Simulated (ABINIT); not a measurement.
## PbI2 (P-3m1): how ε∞ follows the gap

The empty bands of PbI2 (P-3m1) are shifted up rigidly by Δ, and ε∞ along x is computed for each shift. x, y and z are the Cartesian axes of the input cell.

Cell: a, b, c = 4.555, 4.555, 6.977 Å (primitive vectors), 3 atoms.

Method: ABINIT 10.8.3, PBE, independent particles, k-mesh 9×9×5, Lorentzian half width 0.04 eV.

Launch of the response step: `optic optic.abi`. The series took 6.1 min in all, its band step included, on 4 threads of Intel(R) Xeon(R) Processor @ 2.70GHz (shared host).

```tsv
Δ (eV)	ε∞ along x
0.00	7.310
0.40	?
0.80	6.376
1.20	6.013
1.60	5.699
2.00	5.424
```

With one effective transition at E₀ and fixed dipole strength, ε∞ − 1 = A/(E₀ + Δ), so 1/(ε∞ − 1) is linear in Δ.

Working, on the rows shown:

| x = Δ (eV) | y = 1/(ε∞ − 1) |
| --- | --- |
| 0 | 0.158479 |
| 0.8 | 0.186012 |
| 1.2 | 0.199481 |
| 1.6 | 0.212811 |
| 2 | 0.22604 |

Means: x̄ = 1.12, ȳ = 0.19656. Σ(x − x̄)(y − ȳ) = 0.08, Σ(x − x̄)² = 2.368. Slope = 0.08 / 2.368 = 0.03379; intercept = ȳ − slope · x̄ = 0.15873. Turned back into ε∞ along x, the line misses the rows shown by at most 0.0098.

Q: What does the fit predict for the withheld row, and how well does it do?

A: At x = 0.4 the line gives y = 0.17224, that is 6.806. The run gave 6.802, so the interpolation is off by 0.0039, 0.2 % of the range in the table.

Refitted with all rows, the slope is 0.03376 and the intercept 0.15877. These give E₀ = intercept/slope = 4.7 eV, far above the least direct gap of 2.29 eV: most of the screening comes from transitions well over the edge. Over the first step ε∞ falls by 17 % per eV. Excitons are left out and so are local fields. The values come from a sum over the points of one k-mesh and carry its error, which grows as the direct gap shrinks. Spin-orbit coupling is left out.

[Logs are printed without paths, hosts, clocks, repeated set-up lines and the standing remarks that a program may print on its own settings, such as how far it seeks lower states.]
